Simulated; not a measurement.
# Preparing TiO2 (I4_1/amd) as a host crystal

Before any defect goes in: TiO2 (I4_1/amd) at rest, and how it screens a charge.

Method: plane-wave PAW DFT, r2SCAN; relaxation of the host's cell and atoms; PAW set soft_1, in the first sound run; inputs show where later runs differ.

The experiments to compare with:

“Preparation of hydrogen, fluorine and chlorine doped and co-doped titanium dioxide photocatalysts: a theoretical and experimental approach” (2021, pmc:7952686) quotes from earlier work for TiO2, anatase (single crystal, quoted from earlier work): lattice constant a (a = b, tetragonal cell) 3.782 Å [literature value quoted in the paper's theory part]; lattice constant c (c, tetragonal cell) 9.502 Å [literature value quoted in the paper's theory part].

“Part I: determination of a structure/property transformation mechanism responsible for changes in the point of zero change of anatase titania with decreasing particle size” (2024, pmc:11477903) reports for TiO2, anatase, by UV-VIS-NIR reflection spectroscopy (commercial powder, mean particle diameter 126 nm, hand pressed, 300 K): band gap (indirect optical gap from reflection cut-off wavelength, 126 nm …) 3.293 eV [Gap from reflection cut-off wavelength, not a Tauc fit; hand-pressed powder; same powder …].

Report form: the programs' logs are mostly left out.

### Step 1. Set-up

The structure is tetragonal, space group I4_1/amd (No. 141). The conventional cell has a = 3.783 Å, b = 3.783 Å, c = 9.615 Å, α = 90.00°, β = 90.00°, γ = 90.00°. Nearest to Ti lie 6 O at 1.94 to 1.99 Å. O has 3 Ti at 1.94 to 1.99 Å nearest. Farther neighbours and most contacts between anions are not listed.

### Step 2. Host cell relaxation

Cell and atoms are relaxed together, until forces and stress fall under their thresholds.

The input, cell/input.yaml:

```yaml
crystal:
  lattice:
    - [-1.8912698, 1.8912698, 4.8075108]
    - [1.8912698, -1.8912698, 4.8075108]
    - [1.8912698, 1.8912698, -4.8075108]
  atoms:
    - { symbol: Ti, position: [0.0, 0.0, 0.0] }
    - { symbol: Ti, position: [0.75, 0.25, 0.5] }
    - { symbol: O, position: [0.95715212, 0.45715212, 0.5] }
    - { symbol: O, position: [0.20715212, 0.20715212, 0.0] }
    - { symbol: O, position: [0.54284788, 0.04284788, 0.5] }
    - { symbol: O, position: [0.79284788, 0.79284788, 0.0] }
basis:
  ecutwfc: 500
  xc_grid: 2
hamiltonian:
  xc: r2scan
  pseudopotentials: { kind: paw, paw: { folder: soft_1 } }
kpoints:
  mp_grid: { grid: [10, 10, 10] }
scf:
  occupations: { method: fixed }
  max_iter: 100
relax:
  f_tol: 0.005
  max_steps: 60
  cell: {}
output:
  forces: true
  stress: true
checkpoint:
  write: "../cell.run"
  compress: false
  write_wavefunctions: false
  write_every: 100000
```

Launch:

```bash
$ dft run input.yaml --threads 32 --pin off --max-ram 56524MiB --backend cuda --events-out ev --progress --plain --runs-dir out --max-vram 78GiB
```

The job ended after 2.9 s (1 × NVIDIA GB200 with 32 threads of Arm Neoverse V2, shared host; peak memory 1.1 GiB).

Relaxation path:

| step | energy less that of the first step (eV) | largest force component (eV/Å) | pressure (GPa) | volume (Å³) |
| --- | --- | --- | --- | --- |
| 1 | 0.0000 | 0.0405 | -1.14 | 68.78 |
| 2 | -0.0014 | 0.0149 | -0.33 | 68.54 |
| 3 | -0.0016 | 0.0016 | 0.01 | 68.43 |
| 4* | -0.0013 | 0.0016 | 0.01 | 68.43 |

Relaxation steps marked * repeat the geometry before them on a plane-wave basis chosen anew for their cell, so energy and pressure can jump there.

| conventional cell, symmetrised | before | after | change |
| --- | --- | --- | --- |
| a (Å) | 3.783 | 3.777 | -0.1 % |
| b (Å) | 3.783 | 3.777 | -0.1 % |
| c (Å) | 9.615 | 9.593 | -0.2 % |
| volume (Å³/atom) | 11.46 | 11.41 | -0.5 % |

Final coordinates:

```xyz
6
Lattice="-1.8886 1.8886 4.7965 1.8886 -1.8886 4.7965 1.8886 1.8886 -4.7965" Properties=species:S:1:pos:R:3 pbc="T T T"
Ti    0.0000    0.0000    0.0000
Ti    0.0000    1.8886    2.3983
O     0.0000    1.8886    4.3856
O     0.0000    0.0000    1.9873
O     0.0000    1.8886    0.4110
O     0.0000    0.0000    7.6058
```

Numbers from this step:

- pressure: 0.01111 GPa

The relaxation ends with a largest force component of 0.0016 eV/Å and a pressure of 0.01 GPa.

### Step 3. Dielectric tensors of the host

The response to a uniform electric field gives the electronic dielectric tensor.

This step: plane-wave PAW DFPT, PBEsol; dielectric tensors, Born charges and zone-centre modes of the host; PAW set soft_1.

The input, eps/input.yaml:

```yaml
crystal:
  lattice:
    - [-1.8886139071, 1.8886139071, 4.7965469208]
    - [1.8886139071, -1.8886139071, 4.7965469208]
    - [1.8886139071, 1.8886139071, -4.7965469208]
  atoms:
    - { symbol: Ti, position: [0.0, 0.0, 0.0] }
    - { symbol: Ti, position: [0.75, 0.25, 0.5] }
    - { symbol: O, position: [0.9571603797, 0.4571603797, 0.5] }
    - { symbol: O, position: [0.2071603797, 0.2071603797, 0.0] }
    - { symbol: O, position: [0.5428396203, 0.0428396203, 0.5] }
    - { symbol: O, position: [0.7928396203, 0.7928396203, 0.0] }
basis:
  ecutwfc: 420
hamiltonian:
  xc: pbesol
  pseudopotentials: { kind: paw, paw: { folder: soft_1 }, xc_functional: pbe }
kpoints:
  mp_grid: { grid: [9, 9, 9] }
scf:
  occupations: { method: fixed }
  max_iter: 100
phonons:
  method: dfpt
  dielectric: true
  rigid_motions: translations
```

Wall time 20 s (1 × NVIDIA GB200 with 32 threads); peak memory 3.7 GiB; 3.8 min of CPU time.

Electronic dielectric tensor:

```
6.86 0.00 0.00
0.00 6.86 0.00
0.00 0.00 6.30
```

Static dielectric tensor:

```
65.68  0.00  0.00
 0.00 65.68  0.00
 0.00  0.00 30.22
```

The principal values of the electronic dielectric tensor are 6.30, 6.86 and 6.86. The principal values of the static dielectric tensor are 30.22, 65.68 and 65.68.

### Step 4. Primitive cell on a dense mesh

A dense mesh gives the host's converged energy, against which the supercell's sampling is tested.

This step: plane-wave PAW DFT, r2SCAN; single point of the host's primitive cell on a dense mesh; PAW set soft_1.

The input, dense/input.yaml:

```yaml
crystal:
  lattice:
    - [-1.8886139071, 1.8886139071, 4.7965469208]
    - [1.8886139071, -1.8886139071, 4.7965469208]
    - [1.8886139071, 1.8886139071, -4.7965469208]
  atoms:
    - { symbol: Ti, position: [0.0, 0.0, 0.0] }
    - { symbol: Ti, position: [0.75, 0.25, 0.5] }
    - { symbol: O, position: [0.9571603797, 0.4571603797, 0.5] }
    - { symbol: O, position: [0.2071603797, 0.2071603797, 0.0] }
    - { symbol: O, position: [0.5428396203, 0.0428396203, 0.5] }
    - { symbol: O, position: [0.7928396203, 0.7928396203, 0.0] }
basis:
  ecutwfc: 500
  xc_grid: 2
hamiltonian:
  xc: r2scan
  pseudopotentials: { kind: paw, paw: { folder: soft_1 } }
kpoints:
  mp_grid: { grid: [10, 10, 10] }
scf:
  occupations: { method: fermi_dirac, width: 0.01 }
  max_iter: 80
```

Run time: 1.4 s. Hardware: 1 × NVIDIA GB200 with 32 threads; peak memory 1.1 GiB; 3.5 s of CPU time.

### Step 5. Self-consistent run

This step: plane-wave PAW DFT, r2SCAN; single point of the defect-free supercell, a test of its k-points; PAW set soft_1.

System of this step: TiO2 (I4_1/amd). The cell holds 96 atoms: 32 Ti and 64 O. Its edges and angles: a = 10.684 Å, b = 10.684 Å, c = 9.593 Å, α = 90.0°, β = 90.0°, γ = 90.0°.

The input, pristine.sampling/input.yaml:

```yaml
crystal:
  lattice:
    - [7.5544556283, 7.5544556283, 0.0]
    - [-7.5544556283, 7.5544556283, 0.0]
    - [0.0, 0.0, 9.5930938415]
  atoms:
    - { symbol: Ti, position: [0.0, 0.0, 0.0] }
    - { symbol: Ti, position: [0.0, 0.25, 0.5] }
    - { symbol: Ti, position: [0.25, 0.0, 0.5] }
    - { symbol: Ti, position: [0.25, 0.25, 0.0] }
    - { symbol: Ti, position: [0.125, 0.125, 0.25] }
    - { symbol: Ti, position: [0.125, 0.375, 0.75] }
    - { symbol: Ti, position: [0.375, 0.125, 0.75] }
    - { symbol: Ti, position: [0.375, 0.375, 0.25] }
    - { symbol: O, position: [0.125, 0.125, 0.4571603797] }
    - { symbol: O, position: [0.125, 0.375, 0.9571603797] }
    - { symbol: O, position: [0.375, 0.125, 0.9571603797] }
    - { symbol: O, position: [0.375, 0.375, 0.4571603797] }
    - { symbol: O, position: [0.0, 0.0, 0.2071603797] }
    - { symbol: O, position: [0.0, 0.25, 0.7071603797] }
    - { symbol: O, position: [0.25, 0.0, 0.7071603797] }
    - { symbol: O, position: [0.25, 0.25, 0.2071603797] }
    - { symbol: O, position: [0.125, 0.125, 0.0428396203] }
    - { symbol: O, position: [0.125, 0.375, 0.5428396203] }
    - { symbol: O, position: [0.375, 0.125, 0.5428396203] }
    - { symbol: O, position: [0.375, 0.375, 0.0428396203] }
    - { symbol: O, position: [0.0, 0.0, 0.7928396203] }
    - { symbol: O, position: [0.0, 0.25, 0.2928396203] }
    - { symbol: O, position: [0.25, 0.0, 0.2928396203] }
    - { symbol: O, position: [0.25, 0.25, 0.7928396203] }
    - { symbol: Ti, position: [0.0, 0.5, 0.0] }
    - { symbol: Ti, position: [0.0, 0.75, 0.5] }
    - { symbol: Ti, position: [0.25, 0.5, 0.5] }
    - { symbol: Ti, position: [0.25, 0.75, 0.0] }
    - { symbol: Ti, position: [0.125, 0.625, 0.25] }
    - { symbol: Ti, position: [0.125, 0.875, 0.75] }
[... 60 atom lines left out ...]
    - { symbol: O, position: [0.875, 0.625, 0.5428396203] }
    - { symbol: O, position: [0.875, 0.875, 0.0428396203] }
    - { symbol: O, position: [0.5, 0.5, 0.7928396203] }
    - { symbol: O, position: [0.5, 0.75, 0.2928396203] }
    - { symbol: O, position: [0.75, 0.5, 0.2928396203] }
    - { symbol: O, position: [0.75, 0.75, 0.7928396203] }
basis:
  ecutwfc: 500
  xc_grid: 2
hamiltonian:
  xc: r2scan
  pseudopotentials: { kind: paw, paw: { folder: soft_1 } }
kpoints:
  mp_grid: { grid: [1, 1, 1], shift: [0.25, 0.25, 0.25] }
scf:
  occupations: { method: fermi_dirac, width: 0.01 }
  max_iter: 80
```

It took 1.8 s on 1 × NVIDIA GB200 with 32 threads; peak memory 1.5 GiB; 3.7 s of CPU time.

Numbers from this step:

```yaml
energy_over_dense_mesh: -7.12e-6 eV/atom
```

### Step 6. Defect free supercell relaxed from its symmetric sites

This cell, the one that will hold the defects, is built from the relaxed host. Its coarser k-points can move the atoms a little, so it is relaxed from the symmetric sites, as the reference for the test of stability.

This step: plane-wave PAW DFT, r2SCAN; relaxation of the defect-free supercell from its symmetric sites; PAW set soft_1.

pristine.symmetric/input.yaml, as its differences from pristine.sampling/input.yaml of step 5:

```diff
@@ -54 +54,12 @@
   max_iter: 80
+output:
+  forces: true
+relax:
+  f_tol: 0.01
+  max_steps: 60
+  escape_saddle: false
+checkpoint:
+  write: "../pristine.symmetric.run"
+  compress: false
+  write_wavefunctions: false
+  write_every: 100000
```

It took 2.3 s on 1 × NVIDIA GB200 with 32 threads; peak memory 1.5 GiB; 6.7 s of CPU time.

No atom moved by 0.005 Å in the relaxation.

### Step 7. Defect free supercell relaxed from displaced atoms

This step: plane-wave PAW DFT, r2SCAN; relaxation of the defect-free supercell from random displacements, a test of the host's stability; PAW set soft_1.

pristine.rattled/input.yaml, as its differences from pristine.symmetric/input.yaml of step 6:

```diff
@@ -58,6 +58,6 @@
   f_tol: 0.01
-  max_steps: 60
-  escape_saddle: false
+  max_steps: 120
+  random_displacement: { amplitude: 0.08, seed: 8139 }
 checkpoint:
-  write: "../pristine.symmetric.run"
+  write: "../pristine.rattled.run"
   compress: false
```

Run time: 5.6 s. Hardware: 1 × NVIDIA GB200 with 32 threads; peak memory 1.5 GiB; 17 s of CPU time.

The steps of the relaxation:

| step | energy less that of the first step (eV) | largest force component (eV/Å) |
| --- | --- | --- |
| 1 | 0.0000 | 3.5772 |
| 2 | -4.0283 | 1.1872 |
| 3 | -5.2111 | 0.0694 |
| 4 | -5.2163 | 0.0542 |
| 5 | -5.2190 | 0.0039 |
| 6 | -5.2190 | 0.0039 |

The relaxation ends 54 meV an atom lower than the displaced start, with a largest force component of 0.0039 eV/Å.

### Step 8. What came out

```yaml
primitive_cell_vectors_lengths: 5.490, 5.490, 5.490 Å
electronic_dielectric_constant: principal values (6.30, 6.86, 6.86)
static_dielectric_constant: principal values (30.22, 65.68, 65.68)
gap_on_the_k_mesh_of_the_response_run_pbesol: 2.11 eV
supercell_relaxed_in_its_symmetry_less_the_displaced_and_relaxed_one: 0.000 eV
energy_an_atom_at_one_point_at_less_that_on_the_dense_mesh: 0.000 eV
```

What this shows: Step 7: The energy fell by 5.219 eV from the randomly displaced start; the atoms end within 0.005 Å of the sites as typed, once the mean shift is taken out. The displaced cell ends within 0.01 eV of the symmetric one relaxed in its symmetry, so no lower structure shows in this supercell. The k-mesh can miss the band edges, so this gap is an upper bound at this level. All at zero temperature.

Computed beside measured:

```
                         quantity  measured           r2SCAN           PBEsol
           lattice constant a (Å)     3.782   3.777 (-0.1 %)                -
           lattice constant c (Å)     9.502   9.593 (+1.0 %)                -
band gap (gap on the k-mesh) (eV)     3.293  2.55 (-0.74 eV)  2.11 (-1.19 eV)
```

Measured values from pmc:7952686 (2021) and pmc:11477903 (2024).

How well it matches: The lattice constant a is off by -0.1 %: good agreement. The lattice constant c is off by +1.0 %: fair agreement. For the band gap, of the levels listed nearest comes r2SCAN (-0.74 eV) and farthest PBEsol (-1.19 eV). Local and semilocal functionals usually give gaps below the measured ones. The computed gap is read on a k-mesh, which can miss the band edges. An optical gap can lie under the band gap by the exciton's binding. Zero-point and thermal motion shift the measured gap. The grades are ours: good and fair within 0.7 and 1.5 % for the lattice constant a and 0.8 and 2 % for the lattice constant c. Zero-point motion and thermal expansion are not in the computed lattice constants.

[Logs are printed without paths, hosts, clocks, repeated set-up lines and the standing remarks that a program may print on its own settings, such as how far it seeks lower states.]

[Hosts, paths, dates, database ids (printed as entryN), source tags and the programs' standing remarks are cut or masked in the printed files.]

[Runs of the host that timed out are not shown.]

[For some hosts the program warned that the k-mesh of the response run may be too coarse for force constants and the static dielectric constant; such warnings are not always shown.]
